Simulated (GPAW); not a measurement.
# Angle-resolved view of monolayer T-PtSe2, strain +5 %, part 2 of 3

Wanted: the bands by layer, the work function or ionisation potential, and valence spectra of monolayer T-PtSe2, strain +5 %. Spin–orbit coupling is left out of the bands unless a step names it.

GPAW 26.7.0; DFT, PBEsol, PAW datasets of GPAW, plane waves, scalar-relativistic.

So far, gap on the k-mesh (eV): step 2 (relaxation) 1.28.

## Step 3: Layer-resolved bands, DOS and potential

The main run: bands along the zone's path, the DOS and the planar potential.

File run.py:

```python
import json
import numpy as np
from ase import Atoms
from ase.parallel import paropen
from gpaw import GPAW, PW, FermiDirac, Mixer, MixerDif, setup_paths

setup_paths.insert(0, '.')
atoms = Atoms(['Se', 'Pt', 'Se'],
              cell=[[3.9102, 0.0, 0.0], [-1.9551, 3.386333, 0.0], [0.0, 0.0, 17.531]],
              scaled_positions=[[0.333333, 0.666666, 0.567176], [-0.0, 0.0, 0.5], [0.666667, 0.333334, 0.432824]],
              pbc=(True, True, True))
params = dict(mode=PW(420),
              xc='PBEsol',
              kpts={'size': (12, 12, 1), 'gamma': True},
              occupations=FermiDirac(0.02),
              nbands=-8,
              maxiter=200,
              txt='gs.txt',
              mixer=Mixer(0.05, 8, 80))
atoms.calc = calc = GPAW(**params)
atoms.get_potential_energy()
ef = calc.get_fermi_level()
nk, ns = len(calc.get_ibz_k_points()), calc.get_number_of_spins()
out = dict(free=atoms.get_potential_energy(force_consistent=True), ef=ef, nel=calc.get_number_of_electrons(), cell=atoms.cell[:], frac=atoms.get_scaled_positions(wrap=False),
           eig=[[calc.get_eigenvalues(k, s) for k in range(nk)] for s in range(ns)], forces=atoms.get_forces(apply_constraint=False))
out['v'] = calc.get_electrostatic_potential().mean(axis=(0, 1))
out['site_potential'] = calc.get_atomic_electrostatic_potentials()
dos = calc.dos(shift_fermi_level=False)
e = ef + np.arange(-30, 12, 0.05)
out['e'], out['dos'] = e - ef, dos.raw_dos(e, width=0.12)
kpts = [[0.333333, 0.333333, 0.0], [0.316667, 0.316667, 0.0], [0.3, 0.3, 0.0], [0.283333, 0.283333, 0.0], ..., [0.35, 0.3, 0.0]]  # list cut here
bands = calc.fixed_density(kpts=kpts, symmetry='off', txt='bands.txt', convergence={'bands': -2})
out['band_e'] = [[bands.get_eigenvalues(k, s) for k in range(len(kpts))] for s in range(ns)]
bands.write('bands.gpw', mode='all')
with paropen('out.json', 'w') as f:
    json.dump(out, f, default=lambda a: a.tolist())
```

Started as:

```console
gpaw-setup -f PBEsol Se > setup.log
gpaw-setup -f PBEsol Pt > setup.log
OMP_NUM_THREADS=1 mpirun -n 2 gpaw python run.py > run.log
```

Numbers of over 12 decimals in the logs are rounded to 6 here.

The log of the run:

```text
__  _  _
 | _ |_)|_||  |
 |__||  | ||/\| - 26.7.0

units:  Angstrom and eV
cores:  2
OpenMP: True

Versions:

Paths:
        _gpaw.cpython-312-x86_64-linux-gnu.so

Git-hashes:

OMP_NUM_THREADS: 1

Environment variables:
  GPAW_CPUPY:          False
  GPAW_DEBUG:          False
  GPAW_MPI_BACKEND:    cgpaw
  GPAW_MPI_OPTIONS:    None
  GPAW_NO_C_EXTENSION: False
  GPAW_NO_GPU_MPI:     False
  GPAW_TRACE:          False
  GPAW_USE_GPUS:       False

Input parameters:
  mode=PW(ecut=420.0),
  kpts=MonkhorstPack(size=(12, 12, 1), gamma=True),
  maxiter=200,
  mixer=Pulay(name='pulay', nmaxold=8, beta=0.05, weight=80, sigma=0.015, g_ss=None),
  nbands=-8,
  occupations=Occupations(name='fermi-dirac', width=0.02, fixmagmom=False),
  xc=XC(name='PBEsol')

Diagonalizing LCAO Hamiltonian
Converting LCAO to pw mode

         Se

       Pt    Se

Atoms  # Å, Bohr magnetons
|   | symbol |         x |        y |        z |    initial magnetic moments |
|---|--------|-----------|----------|----------|-----------------------------|
| 0 |     Se | -0.000000 | 2.257553 | 9.943162 | ( 0.0000,  0.0000,  0.0000) |
| 1 |     Pt |  0.000000 | 0.000000 | 8.765500 | ( 0.0000,  0.0000,  0.0000) |
| 2 |     Se |  1.955100 | 1.128780 | 7.587838 | ( 0.0000,  0.0000,  0.0000) |

Unit cell  # Å
| periodic |         x |        y |         z |   lengths |     angles |
|----------|-----------|----------|-----------|-----------|------------|
|      yes |  3.910200 | 0.000000 |  0.000000 |  3.910200 |  90.000000 |
|      yes | -1.955100 | 3.386333 |  0.000000 |  3.910200 |  90.000000 |
|      yes |  0.000000 | 0.000000 | 17.531000 | 17.531000 | 119.999997 |

Number of symmetries: 4
Symmetry operations  # r_c * U_cc + t_c -> r_c
|   | kind |            matrix            |
|---|------|------------------------------|
| 0 |  E   |  1, 0, 0,  0, 1, 0,  0, 0, 1 |
| 1 |  C2  |  1, 0, 0, -1,-1, 0,  0, 0,-1 |
| 2 |  σ   | -1, 0, 0,  1, 1, 0,  0, 0, 1 |
| 3 |  i   | -1, 0, 0,  0,-1, 0,  0, 0,-1 |

BZ-sampling:
  Number of BZ points: 144
  Number of IBZ points: 43

  Monkhorst-Pack size: [12, 12, 1]
  Monkhorst-Pack shift: [0.041667, 0.041667, 0.0]

K-points  # in reciprocal-cell coordinates
|     |                                coordinates |     weight |
|-----|--------------------------------------------|------------|
|   0 | ( -0.00000000,  -0.00000000,   0.00000000) | 0.00694444 |
|   1 | ( -0.00000000,   0.08333333,   0.00000000) | 0.01388889 |
|   2 | ( -0.00000000,   0.16666667,   0.00000000) | 0.01388889 |
|   3 | ( -0.00000000,   0.25000000,   0.00000000) | 0.01388889 |
|   4 | ( -0.00000000,   0.33333333,   0.00000000) | 0.01388889 |
|   5 | ( -0.00000000,   0.41666667,   0.00000000) | 0.01388889 |
|   6 | ( -0.00000000,   0.50000000,   0.00000000) | 0.00694444 |
|   7 | (  0.08333333,  -0.00000000,   0.00000000) | 0.02777778 |
|   8 | (  0.08333333,   0.08333333,   0.00000000) | 0.02777778 |
|   9 | (  0.08333333,   0.16666667,   0.00000000) | 0.02777778 |
| ... |                                            |            |
|  42 | (  0.50000000,   0.50000000,   0.00000000) | 0.01388889 |

Plane wave coefficients: 4583
Cutoff: 420.0 eV

Spin-components: 1 (collinear spins)
Bands:           22
Projectors:      16
Spin-degeneracy: 2
Datatype:        complex128

  Storage: CPU
  Wave functions: 69_368_288 bytes (34_684_144 per core)
  Projectors: 72_521_392 bytes (36_260_696 per core)

Parallelization:
  kpt:    2
  domain: 1
  band:   1

Density:
  Valence electrons: 28.0
  Components: 1
  Grid points: [20 20 84]
  Charge: 0.0  # |e|

Potential:
  Grid points: [20 20 84]

species:
  Se:
    name:    Selenium
    Z:       34.0
    valence: 6
    core:    28
    charge:  0.0  # [|e|]
    compensation charges:
      type: gauss
      rc: 0.27  # [Å]
      lmax: 2
    cutoffs:
      filter: 1.77  # [Å]
      core: 2.67  # [Å]
    projectors
    | kind |    occ | energy [eV] | rcut [Å] |
    |------|--------|-------------|----------|
    |   4s |  2.000 |     -17.281 |    0.847 |
    |   4p |  4.000 |      -6.511 |    1.005 |
    |    s |        |       9.930 |    0.847 |
    |    p |        |      20.700 |    1.005 |
    |    d |        |       0.000 |    0.847 |

    Using partial waves for Se as LCAO basis

  Pt:
    name:    Platinum
    Z:       78.0
    valence: 16
    core:    62
    charge:  0.0  # [|e|]
    compensation charges:
      type: gauss
      rc: 0.41  # [Å]
      lmax: 2
    cutoffs:
      filter: 2.26  # [Å]
      core: 2.26  # [Å]
    projectors
    | kind |    occ | energy [eV] | rcut [Å] |
    |------|--------|-------------|----------|
    |   6s |  1.000 |      -5.666 |    1.307 |
    |   5p |  6.000 |     -56.073 |    1.371 |
    |   6p |  0.000 |      -0.783 |    1.371 |
    |   5d |  9.000 |      -6.179 |    1.307 |
    |    s |        |      21.545 |    1.307 |
    |    d |        |      21.032 |    1.307 |

    Using partial waves for Pt as LCAO basis

Reference energy: -632352.254211  # eV

eigensolver:
  PPCG
  Converge bands: occupied
  niter=2

density mixing:
  Pulay-Mixer
  Linear mixing parameters: 0.05
  Old densities: 8
  Fourier metric: weight=80, sigma=0.015

occupation numbers:
  Fermi-Dirac:
    width: 0.0200  # eV

poisson solver:
  ecut: 3360.0  # eV

xc functional:
  name: PBEsol with 2 nearest neighbor stencil

Initialization done in: 3.236 s

convergence criteria:
- Maximum [total energy] change in last 3 cyles: 0.0005 eV / valence electron
- Maximum integral of absolute [dens]ity change: 0.0001 electrons / valence electron
- Maximum integral of absolute [eigenst]ate change: 4e-08 eV^2 / valence electron
maximum number of iterations: 200

SCF iterations
|iter     |     time |      energy | eigst |  dens |
|---------|----------|-------------|-------|-------|
|iter:   1|          |  -16.814039 | +0.14 |       |
|iter:   2|          |  -16.435065 | -1.55 | -1.10 |
|iter:   3|          |  -15.913979 | -1.24 | -1.17 |
|iter:   4|          |  -15.844312 | -2.52 | -1.42 |
|iter:   5|          |  -15.814451 | -2.96 | -1.63 |
|iter:   6|          |  -15.808480 | -3.13 | -2.06 |
|iter:   7|          |  -15.807930c| -3.56 | -2.51 |
|iter:   8|          |  -15.807719c| -4.19 | -2.71 |
|iter:   9|          |  -15.807687c| -4.78 | -3.27 |
|iter:  10|          |  -15.807711c| -5.23 | -3.49 |
|iter:  11|          |  -15.807711c| -5.58 | -3.73 |
|iter:  12|          |  -15.807712c| -6.11 | -4.47c|
|iter:  13|          |  -15.807712c| -6.32 | -4.45c|
|iter:  14|          |  -15.807712c| -6.81 | -5.12c|
|iter:  15|          |  -15.807712c| -7.29 | -5.17c|
|iter:  16|          |  -15.807712c| -7.43c| -5.26c|

Converged in 16 steps
SCF loop duration: 40.557 s (2.535 s/step)
Energy contributions relative to reference atoms: (reference = -632352.254211)

Energy contributions:
  Kinetic:          -9.841612
  Coulomb:           5.700542
  Zero:             -0.615208
  External:          0.000000
  Xc:              -11.051434
  Entropy:          -0.000000
  Spinorbit:         0.000000
  ----------------------------
  Free energy:     -15.807712
  Extrapolated:    -15.807712

dipole moment: (-6.740886, -11.675559, 0.000133)  # |e|*Ang

Fermi level: -1.740
Eigenvalues  # (at kpt = [-0.000, -0.000, 0.000])
| band index |      eig [eV] | occ [0-2] |
|------------|---------------|-----------|
|          0 |       -55.196 |     2.000 |
|        ... |               |           |
|          6 |        -7.668 |     2.000 |
|          7 |        -6.990 |     2.000 |
|          8 |        -5.173 |     2.000 |
|          9 |        -5.172 |     2.000 |
|         10 |        -3.343 |     2.000 |
|         11 |        -2.849 |     2.000 |
|         12 |        -2.733 |     2.000 |
|         13 |        -2.733 |     2.000 |
|         14 |         0.306 |     0.000 |
|         15 |         0.306 |     0.000 |
|         16 |         1.941 |     0.000 |
|         17 |         2.782 |     0.000 |
|         18 |         3.259 |     0.000 |
|         19 |         3.265 |     0.000 |
|         20 |         4.477 |     0.000 |
|         21 |         5.270 |     0.000 |

Gap: 0.949 eV
Transition (v -> c):
  (s=0, k=9, n=13, [0.08, 0.17, 0.00]) -> (s=0, k=21, n=14, [0.25, -0.00, 0.00])
Direct/indirect transitions are different
Direct gap: 0.989 eV
Transition at: (s=0, k=21, n=13, [0.25, -0.00, 0.00])

Forces  # eV/Ang
|       x |        y |        z |
|---------|----------|----------|
| 0.00000 |  0.00000 |  0.01126 |  # Se   0
| 0.00000 |  0.00000 |  0.00000 |  # Pt   1
| 0.00000 | -0.00000 | -0.01126 |  # Se   2

Force computation time: 0.192  # s
```

Elapsed: 82 s, on 2 MPI ranks of Intel Xeon at 2.80GHz (Skylake/Cascade Lake), shared host; 2.7 min of CPU time.

Numbers from this step:

```yaml
fermi_energy: -1.740 eV
gap_on_the_k_mesh: 0.9491 eV
ionisation_potential_upper_face: 5.566 eV
upper_vacuum_level_less_the_lowest_empty_level_kohn_sham_affinity: 4.649 eV
ionisation_potential_lower_face: 5.566 eV
gap_on_the_path: 0.9170 eV
```

A(k,E), total over k along the path and E. Zero: valence-band maximum.

Values in eV⁻¹, 12 rows by 16 columns, each cell a mean:
```
0.04 0.05 0.08 0.11 0.29 0.97 1.25 1.10 0.65 0.45 0.81 0.84 0.85 0.70 0.12 0.04
0.05 0.05 0.06 0.07 0.09 0.17 0.35 0.25 0.13 0.10 0.11 0.13 0.14 0.10 0.06 0.05
0.20 0.23 0.19 0.21 0.60 1.28 1.65 1.54 0.93 0.84 0.86 0.94 1.04 0.91 0.33 0.20
1.60 1.57 1.62 1.59 1.23 0.59 0.18 0.32 0.90 0.77 0.89 0.87 0.77 0.91 1.48 1.60
0.15 0.17 0.34 0.81 0.75 0.38 0.29 0.32 0.56 0.96 0.36 0.13 0.10 0.11 0.13 0.15
0.60 0.93 0.91 1.36 2.02 2.43 2.76 2.55 2.24 1.80 1.08 0.84 0.47 0.47 0.59 0.53
1.99 1.70 1.71 0.94 0.63 0.97 0.77 0.93 0.86 0.68 1.66 1.64 1.48 1.56 1.60 2.03
1.34 1.27 1.11 1.01 0.97 1.33 1.54 1.47 1.11 1.14 1.31 2.03 2.70 2.32 1.75 1.38
1.75 1.77 1.77 1.76 1.51 0.71 0.42 0.52 1.09 1.50 1.53 1.53 1.82 2.09 2.00 1.75
1.77 1.81 2.10 2.21 1.68 1.28 1.17 1.21 1.45 1.89 1.85 1.44 1.03 1.04 1.53 1.77
0.99 0.95 0.68 0.55 1.03 1.42 1.53 1.49 1.25 0.84 0.87 0.90 0.79 0.84 0.94 0.99
0.09 0.08 0.07 0.07 0.07 0.08 0.09 0.09 0.08 0.07 0.08 0.13 0.24 0.19 0.12 0.09
```
Columns: k along the path (Å⁻¹) from 0 to 2.53; rows upwards: E (eV) from -7.24 to 4.93.

A(k,E), top over k along the path and E. Zero: valence-band maximum.

Ten even steps from '_' (0.004 eV⁻¹) to '@' (0.453 eV⁻¹), each cell a mean:
```
________________..++**======++**::..--============--..______
____________________--**##**--..________..........__________
______________________......________________________________
________________________....________________________________
__________________::--++++++--::::::::::::--------..________
----==--::::::--------..__..----..........::====++**##++----
##**++++****++----::__________::--....--==--........::==****
____________......______________..----..____________________
__________..--==--....________..::==::..____________________
______::====----##@@@@##**##@@@@##====++--__________________
::--==::....==++==----**%%**==--==++==..--++==::::::::::::::
##++====++++::..____::--::--::..____::==--..--==++******####
----==--::______..::..______..::....__..--++==--::....::----
......______....__________________........::::::::::::::....
::::........____....__________............::......::::::::::
++++++++====--::..______________..::--------==++++++++++++++
____..................________..........::--::......::....__
::::::------==----==============--------::............::::::
......::::::::::::::..........::::::::::..______________....
________________________________________................____
____________________________________________________________
____________________________________________________________
```
Columns: k along the path (Å⁻¹) from 0 to 2.53; rows upwards: E (eV) from -7.24 to 4.93.

A(k,E), middle over k along the path and E. Zero: valence-band maximum.

Values in eV⁻¹, 12 rows by 16 columns, each cell a mean:
```
0.01 0.02 0.02 0.03 0.05 0.17 0.24 0.21 0.11 0.12 0.23 0.24 0.24 0.21 0.04 0.01
0.01 0.02 0.02 0.02 0.02 0.03 0.07 0.05 0.03 0.02 0.03 0.03 0.04 0.03 0.02 0.02
0.06 0.07 0.06 0.05 0.12 0.25 0.32 0.30 0.18 0.15 0.15 0.17 0.22 0.20 0.09 0.06
0.44 0.43 0.44 0.40 0.26 0.12 0.04 0.07 0.19 0.22 0.33 0.34 0.31 0.32 0.41 0.44
0.05 0.05 0.09 0.22 0.23 0.10 0.07 0.08 0.17 0.28 0.11 0.04 0.04 0.04 0.04 0.05
0.25 0.30 0.26 0.45 0.62 0.66 0.67 0.66 0.65 0.57 0.30 0.23 0.14 0.14 0.21 0.22
0.69 0.59 0.61 0.34 0.19 0.22 0.18 0.21 0.22 0.23 0.61 0.59 0.51 0.55 0.57 0.71
0.54 0.66 0.69 0.50 0.38 0.68 0.89 0.81 0.51 0.46 0.59 1.00 1.42 1.17 0.75 0.54
0.91 0.76 0.60 0.61 0.63 0.36 0.23 0.27 0.49 0.59 0.60 0.57 0.66 0.81 0.88 0.91
0.67 0.73 0.92 1.01 0.79 0.59 0.53 0.55 0.68 0.88 0.79 0.59 0.42 0.41 0.58 0.66
0.40 0.38 0.27 0.26 0.53 0.77 0.85 0.82 0.66 0.41 0.38 0.37 0.32 0.34 0.38 0.40
0.04 0.03 0.03 0.03 0.03 0.04 0.05 0.04 0.04 0.03 0.03 0.05 0.10 0.08 0.05 0.04
```
Columns: k along the path (Å⁻¹) from 0 to 2.53; rows upwards: E (eV) from -7.24 to 4.93.

(Continued in part 3 of 3.)

[Logs are printed without paths, hosts, clocks, repeated set-up lines and the standing remarks that a program may print on its own settings, such as how far it seeks lower states.]

[Hosts, paths, dates, database ids (printed as entryN), source tags and the programs' standing remarks are cut or masked in the printed files.]

[Maps of the electrostatic potential energy from the unnamed code leave out the sawtooth potential of an applied field or a dipole correction, so their vacuum need not be flat; work functions include it.]
